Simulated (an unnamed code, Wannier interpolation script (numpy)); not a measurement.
# Strain and the Hall conductivities of SnTe, part 2 of 2

How sensitive is the Hall response of SnTe to the lattice?

unnamed code; LDA, plane waves, spinors with spin–orbit coupling; Wannier interpolation.

So far, spin Hall conductivity: step 4 (Berry-phase sums) 198; step 7 (interpolation on dense meshes) 240.

The database entry behind the starting cell differs from later determinations by our own check (about 0.3 % short), so it need not match the best structure at ambient conditions.

### Step 8. SCF on spinors, the unnamed code

Level of this step: LDA plane-wave DFT on spinors with spin-orbit coupling, PAW potentials (unnamed code).

The cell is changed (volume strain +0.030, counted from the unstrained cell), and the chain is run anew.

The cell differs from the one that the last finished run ended in (c 4.369 → 4.500 Å, α 61.0 → 60.0°, β 61.0 → 60.0°, γ 58.0 → 60.0°; other edges change by under 0.2 %).

input.yaml reads:

```yaml
crystal:
  lattice:
    - [0.0, 3.18204856, 3.18204856]
    - [3.18204856, 0.0, 3.18204856]
    - [3.18204856, 3.18204856, 0.0]
  atoms:
    - { symbol: Sn, position: [0.0, 0.0, 0.0] }
    - { symbol: Te, position: [0.5, 0.5, 0.5] }
kpoints:
  mp_grid: { grid: [6, 6, 6] }
  band_path:
    path:
      - [0.0, 0.0, 0.0]
      - [0.5, 0.0, 0.5]
      - [0.625, 0.25, 0.625]
      - [0.375, 0.375, 0.75]
      - [0.0, 0.0, 0.0]
      - [0.5, 0.5, 0.5]
    npoints: 15
scf:
  occupations: { method: fermi_dirac, width: 0.05 }
  n_extra_bands: 8
  max_iter: 120
hamiltonian:
  xc: lda
magnetization:
  noncollinear: true
  spin_orbit: true
output:
  write_bands: true
  eigenvalues: true
checkpoint:
  write: ck
```

Started as:

```sh
dft run input.yaml --threads 4 --pin off --max-ram 9216MiB --backend cpu --events-out ev --progress --plain --runs-dir out
```

Numbers of over 12 decimals in the logs are rounded to 6 here.

The program printed:

```text
[...]
Crystal: 2 atoms, lattice volume = 64.439 Å³
Basis set: ecut = 420 eV, 1243 PW (Γ)
Bands: 38, of which v1, the nominal top of the filled ones, is band 30 counted from 1 (29 counted from 0)
Symmetry: 48 space group operations + 48 with time reversal
[...]
k-points: 16 of 216
Projection manifold: j_resolved (fully-relativistic pseudo-atomic orbitals)
[...]
k-point 0: bands = [... 26 lower, 7.1341, 7.1341, 7.1341, 7.1341, 11.5281, 11.5281, 12.3983, 12.3983, ... 4 higher]
  k-point 1: bands = [... 26 lower, 7.1739, 7.1739, 7.6005, 7.6005, 10.6826, 10.6826, 11.3584, 11.3584, ... 4 higher]
  k-point 2: bands = [... 26 lower, 7.3264, 7.3264, 8.2684, 8.2684, 9.4853, 9.4853, 9.9869, 9.9869, ... 4 higher]
  k-point 15: bands = [... 26 lower, 4.7145, 4.7145, 7.0591, 7.0591, 10.8824, 10.8824, 12.4336, 12.4336, ... 4 higher]
[key lines of the parts left out:]
SCF converged after 6 iterations
Magnetization: |M| = 0.0000 μB,  M = (+0.0000, +0.0000, +0.0000) μB
Free energy (F): -12711.898159 eV
Fermi energy:    8.835770 eV
```

The job ended after 5.8 s (4 threads of AMD EPYC 7R13 (Zen 3), shared host; peak memory 0.63 GiB; 21 s of CPU time).

Numbers from this step:

* Fermi energy: 8.836 eV
* gap, the smaller of mesh and path: 0.187 eV

The run, held to time reversal, converged; its Fermi energy lies at 8.84 eV on this program's zero.

### Step 9. The Wannier set

The Wannier step is made anew for this run.

Trial orbitals: Sn 5s, Sn 5p, Te 5s and Te 5p (16 spinor functions). The windows are counted from the Fermi energy of the run before: outer to 10.2 eV above it, frozen to 0.3 eV.

input.yaml, the sections that differ from step 8:

```yaml
kpoints:
  mp_grid: { grid: [6, 6, 6] }
checkpoint:
  read: ck
output:
  wannier:
    kmesh: [4, 4, 4]
    projections:
      - { species: Sn, l: s, shell: 5 }
      - { species: Sn, l: p, shell: 5 }
      - { species: Te, l: s, shell: 5 }
      - { species: Te, l: p, shell: 5 }
    seedname: w
    disentanglement: { window: [-3.87, 19.06], frozen_window: [-3.87, 9.11] }
# crystal, scf, hamiltonian, magnetization: as in step 8
```

The program printed:

```text
[...]
Crystal: 2 atoms, lattice volume = 64.439 Å³
Basis set: ecut = 420 eV, 1243 PW (Γ)
Bands: 38, of which v1, the nominal top of the filled ones, is band 30 counted from 1 (29 counted from 0)
Symmetry: 48 space group operations + 48 with time reversal
[...]
k-points: 16 of 216
Projection manifold: j_resolved (fully-relativistic pseudo-atomic orbitals)
[...]
k-point 0: bands = [... 26 lower, 7.1341, 7.1341, 7.1341, 7.1341, 11.5282, 11.5282, 12.3983, 12.3983, ... 4 higher]
  k-point 1: bands = [... 26 lower, 7.1739, 7.1739, 7.6005, 7.6005, 10.6827, 10.6827, 11.3585, 11.3585, ... 4 higher]
  k-point 2: bands = [... 26 lower, 7.3264, 7.3264, 8.2684, 8.2684, 9.4854, 9.4854, 9.9869, 9.9869, ... 4 higher]
  k-point 15: bands = [... 26 lower, 4.7146, 4.7146, 7.0591, 7.0591, 10.8824, 10.8824, 12.4336, 12.4336, ... 4 higher]
[key lines of the parts left out:]
SCF converged after 3 iterations
Magnetization: |M| = 0.0000 μB,  M = (+0.0000, +0.0000, +0.0000) μB
Free energy (F): -12711.898159 eV
Fermi energy:    8.835818 eV
```

The job ended after 9.1 s (4 threads; peak memory 0.66 GiB; 30 s of CPU time).

The run warns that some states missed the solver's threshold; the test on the path below shows whether that reached the model.

The run wrote the overlaps, projections and energies for the next step.

### Step 10. Berry-phase sums

The script again builds its own model from the overlaps and sums it.

berry.in reads:

```
seed = w
model = projections
fermi_energy = 8.83516
temperature = 300
threads = 4
meshes = 28 28 28  56 56 56  84 84 84
reduce_mesh = true
outer_window = -3.87 16.59
frozen_window = -3.87 9.36
subspace_iterations = 15
spread_steps = 150
start = atomic
broadening = 0.1
bands_file = bands.tsv
path = 0 0 0  0.5 0 0.5  0.625 0.25 0.625  0.375 0.375 0.75  0 0 0  0.5 0.5 0.5
check_window = 0.62
```

Started as:

```sh
python berry.py berry.in
```

The program printed:

```text
Wannier interpolation of Berry-phase quantities

 bands 50, functions 16, k-points 64 (4 4 4), neighbours 8
 states in the outer window: 18 to 28; frozen: 10 to 14
 subspace: Omega_I = 25.4743 A^2 after 9 iterations; least singular value of the projections 5.23e-01; spread descent 14 steps; share on the trial orbitals 0.9991
 total spread 36.6826 A^2
   n      centre (A)                     spread (A^2)
   1    0.0000    0.0000    0.0000     1.6183
   2    0.0000    0.0000    0.0000     1.6183
   3    0.0000    0.0000    0.0000     2.8832
   4    0.0000    0.0000    0.0000     2.8832
   5    0.0000    0.0000    0.0000     2.8832
   6    0.0000    0.0000    0.0000     2.8832
[...]
sums are averaged over 96 operations of the point group (48 with time reversal)

 bands on the path within 0.62 eV of the Fermi level: miss against the run's own, r.m.s. 15.8 meV, largest 30 meV (82 levels)
 model ready after 1 s

 anomalous Hall conductivity at the Fermi level (S/cm)
   mesh            T = 0: yz          zx          xy    |  T: yz          zx          xy       seconds   points summed
   28   28   28          0.0         0.0         0.0  |         0.0         0.0         0.0       2.9     21952
   56   56   56          0.0         0.0         0.0  |         0.0         0.0         0.0       1.1      6656
   84   84   84          0.0         0.0         0.0  |         0.0         0.0         0.0       2.5     18304
 mesh 28 28 28: spin Hall z:xy x:yz y:zx     163.7     163.7     163.7; orbital     289.2     289.2     289.2; Nernst   0.000   0.000   0.000
 mesh 56 56 56: spin Hall z:xy x:yz y:zx     161.9     161.9     161.9; orbital     289.4     289.4     289.4; Nernst   0.000   0.000   0.000
 mesh 84 84 84: spin Hall z:xy x:yz y:zx     162.0     162.0     162.0; orbital     289.3     289.3     289.3; Nernst   0.000   0.000   0.000
 largest part removed by the averaging on the shifted mesh 28 28 28 (noise of model and mesh): ahc 0, shc 7, ohc 5

 at the Fermi level, T = 300 K: states below 10.000, density of states 0.006 /eV a cell
[...]
plasma energies xx yy zz (eV):    0.138    0.138    0.138
[...]
spin Hall conductivity ((hbar/e) S/cm); rows current, columns field
   x         0.0        0.0        0.0
             0.0        0.0      162.0
             0.0     -162.0        0.0
   y         0.0        0.0     -162.0
             0.0        0.0        0.0
           162.0        0.0        0.0
   z         0.0      162.0        0.0
          -162.0        0.0        0.0
             0.0        0.0        0.0
 orbital (atom-centred) Hall conductivity ((hbar/e) S/cm); rows current, columns field
   x         0.0        0.0        0.0
             0.0        0.0      289.3
             0.0     -289.3        0.0
   y         0.0        0.0     -289.3
             0.0        0.0        0.0
           289.3        0.0        0.0
   z         0.0      289.3        0.0
          -289.3        0.0        0.0
             0.0        0.0        0.0
[...]
done after 8 s
```

Run time: 8.1 s. Hardware: 4 threads; peak memory 0.15 GiB; 26 s of CPU time.

The model follows the run's bands within 0.62 eV of the Fermi energy to 16 meV r.m.s. and 30 meV at worst, inside the 50 and 400 meV that were set as limits.

On the meshes from coarse to fine the spin Hall component z:xy at 300 K reads 164, 162 and 162 (hbar/e) S/cm. The last step changes it by under 1 %, so at the Fermi energy the sum has settled for this model.

### Step 11. Side by side

```csv
run,spin Hall conductivity ((hbar/e) S/cm),"miss along the path near the Fermi energy, r.m.s. (eV)",core-minutes
unstrained,198,0.0169,1.6
axial strain +0.040,240,0.0160,2.2
volume strain +0.030,162,0.0158,1.5
```

The runs together, line z:xy. The spin Hall conductivity, z:xy by shift of the Fermi energy, zero at the neutral filling; values in (hbar/e) S/cm:

```csv
shift of the Fermi energy (eV),unstrained,axial strain +0.040,volume strain +0.030
-1.50,161,64.9,175
-1.40,157,83.8,170
-1.35,155,96.7,167
-1.25,150,112,162
-1.20,147,116,159
-1.10,143,119,153
-1.00,141,120,149
-0.95,143,120,148
-0.85,149,121,151
-0.75,152,128,152
-0.70,154,134,152
-0.60,161,151,154
-0.55,165,160,154
-0.45,168,175,150
-0.35,158,195,129
-0.30,147,208,114
-0.20,160,241,114
-0.10,196,274,152
-0.05,199,268,161
0.00,198,240,162
0.05,192,204,155
0.10,182,164,138
0.20,226,103,163
0.30,325,77.3,248
0.35,387,80.3,301
0.45,544,149,436
0.55,694,324,606
0.60,736,469,672
0.70,733,790,724
0.75,705,907,714
0.85,612,973,648
0.95,500,866,543
1.00,447,774,490
1.10,349,580,396
1.20,264,418,319
1.25,223,351,284
1.35,157,233,227
1.40,131,189,207
1.50,84.6,126,166
```

The three components z:xy, x:yz and y:zx, in (ħ/e) S/cm:

```csv
run,z:xy,x:yz,y:zx
unstrained,198,198,198
axial strain +0.040,240,303,283
volume strain +0.030,162,162,162
```

### Step 12. Summary of results

```json
{
  "spin Hall conductivity z:xy, unstrained": "198 (hbar/e) S/cm",
  "spin Hall conductivity z:xy, axial strain +0.040": "240 (hbar/e) S/cm",
  "spin Hall conductivity z:xy, volume strain +0.030": "162 (hbar/e) S/cm"
}
```

What this shows: The component that moves most, x:yz, spans 162 to 303 (ħ/e) S/cm over the 3 runs whose values stand, and z:xy spans 162 to 240. Atoms moved with the cell and were not relaxed. Axial strain changes the main axis by the stated share at fixed volume. Only the intrinsic part is computed; wherever there are carriers, scattering adds side-jump and skew parts of either sign.

[Logs and program files are shortened in this print: banners, set-up blocks, solver, clock and traceback lines can be left out without a mark of their own.]

[Logs are printed without paths, hosts, clocks, repeated set-up lines and the standing remarks that a program may print on its own settings, such as how far it seeks lower states.]

[Hosts, paths, dates, database ids (printed as entryN), source tags and the programs' standing remarks are cut or masked in the printed files.]

[Where a cell is said to come from a database of computed structures, the database is the Materials Project.]

[Lattice constants of own cells that a recipe calls measured were typed without a cited source.]
